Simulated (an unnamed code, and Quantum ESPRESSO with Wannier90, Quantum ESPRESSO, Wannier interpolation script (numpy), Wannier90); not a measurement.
## MnAs in the unnamed code and in Quantum ESPRESSO with Wannier90

The same cell of MnAs goes through two programs. Which numbers are robust?

Program: unnamed code, and Quantum ESPRESSO with Wannier90. Level of theory: PBE, plane waves, spinors with spin–orbit coupling; Wannier interpolation. Results are calculated unless marked as measured.

The database entry behind the starting cell differs from later determinations by our own check (0.1 to 0.3 % short, probably kX units), so it need not match the best structure at ambient conditions.

### Step 1. Set-up

The structure is hexagonal, space group P6_3/mmc (No. 194). Conventional cell: a = 3.710 Å, b = 3.710 Å, c = 5.691 Å, α = 90.00°, β = 90.00°, γ = 120.00°. Nearest to Mn lie 6 As at 2.57 Å and 2 Mn at 2.85 Å. As has 6 Mn at 2.57 Å nearest. Farther neighbours are not listed.

The cell is taken from the Crystallography Open Database. 

### Step 2. SCF on spinors, the unnamed code

Anomalous and spin Hall currents need spin–orbit coupling here, so the states are spinors from the start. The run fixes the density and the energy scale for the windows of the Wannier step. With the coupling on, the direction of the moments lowers the symmetry and decides which components may be finite. A path through the zone is solved too, as a test for the model.

Starting order: parallel moments, majority spin along (1.00, 0.00, 0.00).

Contents of input.yaml:

```yaml
crystal:
  lattice:
    - [3.71, 0.0, 0.0]
    - [-1.855, 3.212954248, 0.0]
    - [0.0, 0.0, 5.691]
  atoms:
    - { symbol: Mn, position: [0.0, 0.0, 0.0], spin: 3.5, spin_axis: [1.0, 0.0, 0.0] }
    - { symbol: Mn, position: [0.0, 0.0, 0.5], spin: 3.5, spin_axis: [1.0, 0.0, 0.0] }
    - { symbol: As, position: [0.3333333333, 0.6666666667, 0.25] }
    - { symbol: As, position: [0.6666666667, 0.3333333333, 0.75] }
kpoints:
  mp_grid: { grid: [7, 7, 4] }
  band_path:
    path:
      - [0.0, 0.0, 0.0]
      - [0.5, 0.0, 0.0]
      - [0.3333333333, 0.3333333333, 0.0]
      - [0.0, 0.0, 0.0]
      - [0.0, 0.0, 0.5]
      - [0.5, 0.0, 0.5]
    npoints: 15
scf:
  occupations: { method: fermi_dirac, width: 0.05 }
  n_extra_bands: 30
  max_iter: 120
  lower_state_search: "off"
hamiltonian:
  xc: pbe
  pseudopotentials: { kind: nc_fr }
magnetization:
  noncollinear: true
  spin_orbit: true
basis:
  ecutwfc: 1040.0
output:
  write_bands: true
  eigenvalues: true
checkpoint:
  write: ck
```

Started as:

```sh
dft run input.yaml --threads 4 --pin off --max-ram 16384MiB --backend cpu --events-out ev --progress --plain --runs-dir out
```

Numbers of over 12 decimals in the logs are rounded to 6 here.

What it wrote:

```text
Warning: basis.ecutwfc = 1040 eV is below the records' recommended 1306.14654 eV, and the density's cutoff is lower with it unless basis.ecutrho_ratio is high enough to keep the records' density cutoff: compare with a run at a higher cutoff
scf.n_extra_bands = 30 over 60 filled bands (N_el = 60.0): the run solves 90 bands
Engine: dft, aarch64-unknown-linux-gnu
Pseudopotentials: kind: nc_fr
[...]
k-point 0: bands = [... 56 lower, 13.4631, 13.6110, 13.6112, 13.8489, 13.8540, 14.1489, 14.1490, 14.8452, ... 26 higher]
  k-point 1: bands = [... 56 lower, 12.6033, 13.6149, 13.6161, 13.6695, 14.0223, 14.4418, 14.4441, 14.5834, ... 26 higher]
  k-point 2: bands = [... 56 lower, 12.3965, 12.3965, 14.0130, 14.0130, 14.0152, 14.0152, 14.3022, 14.3022, ... 26 higher]
  k-point 47: bands = [... 56 lower, 11.9361, 11.9361, 12.9414, 12.9414, 13.6443, 13.6443, 14.3171, 14.3171, ... 26 higher]
[key lines of the parts left out:]
SCF converged after 12 iterations
Magnetization: |M| = 6.4324 μB,  M = (+6.4324, -0.0000, -0.0000) μB
Free energy (F): -11698.749935 eV
Fermi energy:    13.536335 eV
```

The job ended after 2.7 min (4 threads of Arm Neoverse V1, shared host; peak memory 2.2 GiB; 11 min of CPU time).

Numbers from this step:

```
Fermi energy  : 13.54 eV
magnetization : 6.432 μB
```

The run ends ferromagnetic, in the typed pattern.

The cutoff lies under the one recommended for these potentials, to save time; total energies need not be converged at it.

### Step 3. The Wannier set

The dense sums are done on a tight-binding model made from this coarse mesh. The frozen window covers the Fermi energy, where the model has to be best; the outer window reaches high to give the trial orbitals states to project on.

Trial orbitals: Mn 4s, Mn 4p, Mn 3d, As 4s and As 4p (52 spinor functions). The windows are counted from the Fermi energy of the run before: outer to 37.7 eV above it, frozen to 3.0 eV.

input.yaml, the sections that differ from step 2:

```yaml
kpoints:
  mp_grid: { grid: [7, 7, 4] }
checkpoint:
  read: ck
  post_process_only: true
output:
  wannier:
    kmesh: [4, 4, 3]
    projections:
      - { species: Mn, l: s, shell: 4 }
      - { species: Mn, l: p, shell: 4 }
      - { species: Mn, l: d, shell: 3 }
      - { species: As, l: s, shell: 4 }
      - { species: As, l: p, shell: 4 }
    seedname: w
    disentanglement:
      window: [0.14, 51.23]
      frozen_window: [0.14, 16.54]
      conv_tol: 1.0e-07
      mix: 0.5
    minimise: true
    stability_check: false
    conv_tol: 1.0e-05
    max_iter: 1500
    write_tb: true
    ahc: { kmesh: [12, 12, 9], sigma_tolerance_s_per_cm: 10.0 }
# crystal, scf, hamiltonian, magnetization, basis: as in step 2
```

What it wrote:

```text
[...]
Mn: the file doesn't list 4p, so it is added from the neutral free atom
[...]
Crystal: 4 atoms, lattice volume = 67.837 Å³
Basis set: ecut = 1040 eV, 5153 PW (Γ)
Bands: 90, of which v1, the nominal top of the filled ones, is band 60 counted from 1 (59 counted from 0)
Symmetry: 4 space group operations + 4 with time reversal
[...]
k-points: 48 of 196 (time reversal used)
[...]
WARN: <dir> 4062 periodic images of 3828 elements of H(R) lie 4.88e-4 to 1.95e-3 Å beyond their element's nearest image, near the 9.77e-4 Å window within which an element is shared among its images; whether they share it moves the interpolated H(k) by 8.8e-2 eV (Frobenius norm, root mean square over the Brillouin zone); at the model's own mesh points H(k) does not change
[key lines of the parts left out:]
Magnetization: |M| = 6.4324 μB,  M = (+6.4324, +0.0000, -0.0000) μB
Free energy (F): -11698.749935 eV
Fermi energy:    13.536335 eV
```

The job ended after 11 min (4 threads; peak memory 2.5 GiB).

Read from the output:

- gauge-invariant spread: 39.05 Å²
- total spread: 49.01 Å²
- line searches of the spread: 590
- subspace iterations: 151

The run warns that some states missed the solver's threshold; the test on the path below shows whether that reached the model.

### Step 4. Interpolation on dense meshes

The Berry curvature peaks sharply where spin–orbit coupling splits states near the Fermi energy, so the sum is repeated on finer meshes, and a temperature smooths the occupation step.

A script picks the subspace from the projections, lowers the spread by a short descent, and takes spin and orbital operators from the orthonormalised projections. Pairs of states closer than 0.02 eV are damped in the spin and orbital sums (the key broadening serves the optics alone). Meshes are rounded to multiples of the Wannier mesh, and the results are averaged over the point group, which imposes its zeros and equalities. The tops of the windows are set anew from the energies on the Wannier mesh. Vectors are given as (σ_yz, σ_zx, σ_xy). The axis is that of the majority spin, which the programs print as a positive magnetization (up less down electrons); the magnetic moment of electrons points against their spin, so papers that count along it give the other sign.

Contents of berry.in:

```
seed = w
model = projections
fermi_energy = 13.53634
temperature = 300
threads = 4
electrons = 24
moments = 3.065 -0.000 -0.000  3.065 0.000 0.000  -0.055 -0.000 0.000  -0.055 -0.000 0.000
meshes = 24 24 18  48 48 36  72 72 54
reduce_mesh = true
outer_window = 0.14 51.18
frozen_window = 0.14 16.54
subspace_iterations = 15
spread_steps = 150
start = atomic
broadening = 0.1
plane = -0.5 -0.5 -0.0  1 0 0  0 1 0
plane_points = 61
node_window = 0.2
node_mesh = 10
tight_binding_limit = true
bands_file = bands.tsv
path = 0 0 0  0.5 -0 0  0.33333333 0.33333333 0  0 0 0  0 0 0.5  0.5 -0 0.5
check_window = 1.5
```

Started as:

```sh
python berry.py berry.in
```

What it wrote:

```text
Wannier interpolation of Berry-phase quantities

 bands 164, functions 52, k-points 48 (4 4 3), neighbours 8
 states in the outer window: 118 to 127; frozen: 33 to 36
 subspace: Omega_I = 39.1944 A^2 after 15 iterations; least singular value of the projections 1.47e-01; spread descent 150 steps; share on the trial orbitals 0.9832
 total spread 50.3896 A^2
   n      centre (A)                     spread (A^2)
   1    0.0262   -0.6655    0.2916     1.0480
   2    0.0505   -0.7195    0.2334     1.0692
   3    0.5171    0.5036    2.7438     1.0854
   4    0.6871   -0.1094    2.9578     1.0907
   5   -0.1068    0.1786    0.5474     1.0954
   6   -0.1181   -0.2276   -0.5906     1.1486
[...]
sums are averaged over 8 operations of the point group (4 with time reversal)
 Fermi level of the model for 24 electrons at 300 K: 13.5167 eV (-20 meV from the typed one)

 bands on the path within 1.5 eV of the Fermi level: miss against the run's own, r.m.s. 12.5 meV, largest 78 meV (1591 levels)
 model ready after 53 s

 anomalous Hall conductivity at the Fermi level (S/cm)
   mesh            T = 0: yz          zx          xy    |  T: yz          zx          xy       seconds   points summed
   24   24   18       -302.0         0.0         0.0  |      -194.0         0.0         0.0      18.8     10368
   48   48   36       -463.7         0.0         0.0  |       -96.3         0.0         0.0      26.3     14448
   72   72   54       -266.8         0.0         0.0  |        33.3         0.0         0.0      78.1     43680
 mesh 24 24 18: spin Hall z:xy x:yz y:zx    -483.4     -98.1    -296.7; orbital     698.3    1051.7    1326.7; Nernst   1.093   0.000   0.000
 mesh 48 48 36: spin Hall z:xy x:yz y:zx    -500.2    -125.5    -157.3; orbital     701.0    1028.4    1319.5; Nernst   0.393   0.000   0.000
 mesh 72 72 54: spin Hall z:xy x:yz y:zx    -483.9    -121.1    -163.7; orbital     708.1    1043.8    1370.3; Nernst   0.620   0.000   0.000
 without the off-diagonal position elements, mesh 48 48 36, at T:       -95.1         0.0         0.0
 largest part removed by the averaging on the shifted mesh 24 24 18 (noise of model and mesh): ahc 103, shc 129, ohc 180

 at the Fermi level, T = 300 K: states below 24.000, density of states 2.447 /eV a cell
 anomalous Nernst conductivity yz zx xy (A/(m K)):     0.620     0.000     0.000
 plasma energies xx yy zz (eV):    4.680    4.700    5.344
 spin moment of the model (muB):    6.497    0.000    0.000
 orbital moment about the atoms (muB):   0.0638   0.0000   0.0000
 spin Hall conductivity ((hbar/e) S/cm); rows current, columns field
   x         0.0        0.0        0.0
             0.0        0.0     -121.1
             0.0      163.8        0.0
   y         0.0        0.0      -10.2
             0.0        0.0        0.0
          -163.7        0.0        0.0
   z         0.0     -483.9        0.0
           421.5        0.0        0.0
             0.0        0.0        0.0
 orbital (atom-centred) Hall conductivity ((hbar/e) S/cm); rows current, columns field
   x         0.0        0.0        0.0
             0.0        0.0     1043.8
             0.0    -1335.5        0.0
   y         0.0        0.0    -1046.4
             0.0        0.0        0.0
          1370.3        0.0        0.0
   z         0.0      708.1        0.0
          -707.7        0.0        0.0
             0.0        0.0        0.0
[...]
curvature map on 61 x 61 points: largest |Omega| x y z (A^2)     2936.6     4788.3      533.0

 touching points of neighbouring bands within 0.2 eV: 31 found (23 s; the search isn't exhaustive)
    k (fractional)              lower band  E-EF (eV)  Chern number
   0.0208   0.1121   0.0393       24       0.172 line or unresolved
   0.0178   0.0177   0.0297       20      -0.160       -1
   0.3724  -0.1803  -0.4760       25       0.178 line or unresolved
  -0.1028   0.2151   0.3765       23       0.122       +1
  -0.3477   0.1766  -0.4782       25       0.177 line or unresolved
  -0.1662  -0.1889  -0.4833       25       0.188 line or unresolved
   0.1938  -0.3686  -0.4890       25       0.182 line or unresolved
  -0.0006   0.0457  -0.2613       22       0.082 line or unresolved
  -0.2110   0.2533  -0.4726       23       0.049 line or unresolved
  -0.0615  -0.0575   0.2559       23       0.057       -1
   0.3937   0.3331   0.0085       24      -0.019 line or unresolved
   0.2611   0.4789  -0.1403       24      -0.107 line or unresolved
  -0.0573  -0.0101  -0.2579       23       0.124 line or unresolved
  -0.0649   0.1228   0.2647       23       0.060       -1
  -0.2786  -0.4433  -0.0888       24      -0.070 line or unresolved
   0.1265  -0.0648   0.2433       23       0.049       +1
   0.2144  -0.1108   0.2207       24       0.116 line or unresolved
  -0.4142  -0.3190  -0.0534       24      -0.043 line or unresolved
   0.1277  -0.0648  -0.2406       23       0.044       +1
   0.3397   0.3944   0.0030       25       0.030 line or unresolved
  -0.2560   0.1364   0.4110       24       0.141       +1
  -0.0601  -0.0061   0.2566       23       0.116 line or unresolved
  -0.0428  -0.1206   0.1232       24       0.154 line or unresolved
  -0.3261  -0.2679   0.0012       25       0.066 line or unresolved
  -0.3621  -0.3748  -0.0236       24      -0.024 line or unresolved
  -0.0503   0.0688  -0.2582       23       0.114 line or unresolved
   0.3349   0.3348   0.0094       26       0.091 line or unresolved
  -0.2619  -0.3742   0.0063       24      -0.021 line or unresolved
  -0.2527  -0.2261  -0.2007       24      -0.139 line or unresolved
   0.2345  -0.1323  -0.2716       24       0.134 line or unresolved
   0.0855   0.1325   0.2380       24       0.138 line or unresolved

 done after 227 s
```

Elapsed: 3.8 min, on 4 threads; peak memory 0.81 GiB.

The model follows the run's bands within 1.5 eV of the Fermi energy to 13 meV r.m.s. and 78 meV at worst, inside the 50 and 400 meV that were set as limits.

On the meshes from coarse to fine the Hall conductivity along the spin axis at 300 K reads -194, -96 and 33 S/cm. The last step changes it by about 390 %, so the sum is not converged.

On the meshes from coarse to fine the spin Hall component x:yz at 300 K reads -98, -126 and -121 (hbar/e) S/cm. The last step changes it by about 4 %.

T = 300 K, mesh [72, 72, 54]. The anomalous Hall conductivity, yz by shift of the Fermi energy, zero at the neutral filling:

```csv
shift of the Fermi energy (eV),"anomalous Hall conductivity, yz (S/cm)"
-1.50,-73.2
-1.35,-14.8
-1.20,64.7
-1.05,56
-0.95,145
-0.80,93.8
-0.65,-121
-0.50,-123
-0.35,-18.7
-0.20,-131
-0.05,17
0.00,33.3
0.05,-45.3
0.20,-254
0.35,-29
0.50,-125
0.65,-36.6
0.80,-180
0.95,-920
1.05,-752
1.20,-318
1.35,-294
1.50,-399
```

T = 300 K, mesh [72, 72, 54]. Spin Hall conductivity, x:yz against shift of the Fermi energy, zero at the neutral filling:

shift of the Fermi energy (eV), spin Hall conductivity, x:yz ((hbar/e) S/cm) and a bar from the least value:
```
    -1.50          1 #######################
    -1.35          4 #######################
    -1.20          6 #######################
    -1.05        -64 ###################
    -0.95       -116 ################
    -0.80       -140 ###############
    -0.65        -39 #####################
    -0.50         -9 ######################
    -0.35        -50 ####################
    -0.20        -29 #####################
    -0.05        -83 ##################
     0.00       -121 ################
     0.05       -134 ###############
     0.20       -134 ###############
     0.35        -46 ####################
     0.50        -51 ####################
     0.65       -244 #########
     0.80       -311 #####
     0.95       -410 
     1.05       -142 ###############
     1.20        131 ##############################
     1.35        123 ##############################
     1.50         97 ############################
```

### Step 5. The state with spin–orbit coupling, Quantum ESPRESSO

The second program starts from the same cell and the same pattern of moments (typed as fractions of the valence charge, somewhat larger).

Starting order: parallel moments, majority spin along (1.00, 0.00, 0.00).

Contents of scf.in:

```
&control
  calculation = 'scf', prefix = 'w', outdir = './tmp', pseudo_dir = './pseudo'
/
&system
  ibrav = 0, nat = 4, ntyp = 2
  ecutwfc = 82
  occupations = 'smearing', smearing = 'fd', degauss = 0.003675
  nbnd = 91
  noncolin = .true., lspinorb = .true.
  starting_magnetization(1) = 0.350, angle1(1) = 90.0000, angle2(1) = 0.0000
/
&electrons
  conv_thr = 1e-09, mixing_beta = 0.4, mixing_mode = 'plain', electron_maxstep = 100
/
CELL_PARAMETERS angstrom
 3.71000000 0.00000000 0.00000000
 -1.85500000 3.21295425 0.00000000
 0.00000000 0.00000000 5.69100000
ATOMIC_SPECIES
 Mn 1.0 Mn.upf
 As 1.0 As.upf
ATOMIC_POSITIONS crystal
 Mn 0.00000000 0.00000000 0.00000000
 Mn 0.00000000 0.00000000 0.50000000
 As 0.33333333 0.66666667 0.25000000
 As 0.66666667 0.33333333 0.75000000
K_POINTS automatic
 7 7 4 0 0 0
```

Started as:

```sh
OMP_NUM_THREADS=1 mpirun -n 4 pw.x -nk 4 -in scf.in > scf.out
```

What it wrote:

```text
[excerpt: banner, timings and solver notes left out]
Program PWSCF v.7.5 starts
     bravais-lattice index     =            0
     lattice parameter (alat)  =       7.0109  a.u.
     unit-cell volume          =     457.7872 (a.u.)^3
     number of atoms/cell      =            4
     number of atomic types    =            2
     number of electrons       =        60.00
     number of Kohn-Sham states=           91
[...]
Called by *egterg:
     Called by h_psi:
     General routines
     Parallel routines
=------------------------------------------------------------------------------=
   JOB DONE.
=------------------------------------------------------------------------------=
=------------------------------------------------------------------------------=
   JOB DONE.
=------------------------------------------------------------------------------=
[key lines of the parts left out:]
total magnetization       =     6.43     0.00     0.00 Bohr mag/cell
!    total energy              =    -859.85225974 Ry
the Fermi energy is    13.5363 ev
convergence has been achieved in  11 iterations
```

Read from the output:

| Property | Result |
| --- | --- |
| Fermi energy | 13.54 eV |
| magnetization | 6.43, 0, 0 μB |
| absolute magnetization | 7.23 μB |

The run ends ferromagnetic, in the typed pattern.

### Step 6. States on the Wannier mesh

This interface needs every point of a uniform mesh, without symmetry, and many empty states for the outer window.

Contents of nscf.in:

```
&control
  calculation = 'nscf', prefix = 'w', outdir = './tmp', pseudo_dir = './pseudo', verbosity = 'low'
/
&system
  ibrav = 0, nat = 4, ntyp = 2
  ecutwfc = 82
  occupations = 'smearing', smearing = 'fd', degauss = 0.003675
  nbnd = 142
  noncolin = .true., lspinorb = .true.
  starting_magnetization(1) = 0.350, angle1(1) = 90.0000, angle2(1) = 0.0000
  nosym = .true., noinv = .true.
/
&electrons
  conv_thr = 1e-09, mixing_beta = 0.4, mixing_mode = 'plain', electron_maxstep = 100, diago_full_acc = .true.
/
CELL_PARAMETERS angstrom
 3.71000000 0.00000000 0.00000000
 -1.85500000 3.21295425 0.00000000
 0.00000000 0.00000000 5.69100000
ATOMIC_SPECIES
 Mn 1.0 Mn.upf
 As 1.0 As.upf
ATOMIC_POSITIONS crystal
 Mn 0.00000000 0.00000000 0.00000000
 Mn 0.00000000 0.00000000 0.50000000
 As 0.33333333 0.66666667 0.25000000
 As 0.66666667 0.33333333 0.75000000
K_POINTS crystal
48
 0.0000000000 0.0000000000 0.0000000000 0.02083333
 0.0000000000 0.0000000000 0.3333333333 0.02083333
 0.0000000000 0.0000000000 0.6666666667 0.02083333
 ... (the rest of the uniform mesh)
```

Started as:

```sh
OMP_NUM_THREADS=1 mpirun -n 4 pw.x -nk 4 -in nscf.in > nscf.out
```

What it wrote:

```text
[excerpt: banner, timings and solver notes left out]
[banner, memory and clock lines left out]
     bravais-lattice index     =            0
     lattice parameter (alat)  =       7.0109  a.u.
     unit-cell volume          =     457.7872 (a.u.)^3
     number of atoms/cell      =            4
     number of atomic types    =            2
     number of electrons       =        60.00
     number of Kohn-Sham states=          142
     kinetic-energy cutoff     =      82.0000  Ry
     charge density cutoff     =     328.0000  Ry
[...]
33.3548  33.7604  34.7284  34.9966  35.0089  35.0135  35.1769  35.3127
    35.7654  36.3467  37.0638  37.2397  37.3694  37.5198  37.9927  38.0958
    38.4203  38.7710  38.9253  39.2079  39.7395  40.0582  40.1783  40.3496
    40.6609  40.8610  41.9187  42.0441  42.1276  42.1603  42.3629  42.7811
    43.3783  43.5072  43.5957  43.7402  43.7794  44.1945
     the Fermi energy is    13.5760 ev
     (compare with:    13.5363 eV, computed in scf)
     XML data file, pseudopotentials, collected wavefunctions
```

(Part 1 of 2 ends here.)

[Logs and program files are shortened in this print: banners, set-up blocks, solver, clock and traceback lines can be left out without a mark of their own.]

[Logs are printed without paths, hosts, clocks, repeated set-up lines and the standing remarks that a program may print on its own settings, such as how far it seeks lower states.]

[Hosts, paths, dates, database ids (printed as entryN), source tags and the programs' standing remarks are cut or masked in the printed files.]

[Where a cell is said to come from a database of computed structures, the database is the Materials Project.]

[Lattice constants of own cells that a recipe calls measured were typed without a cited source.]
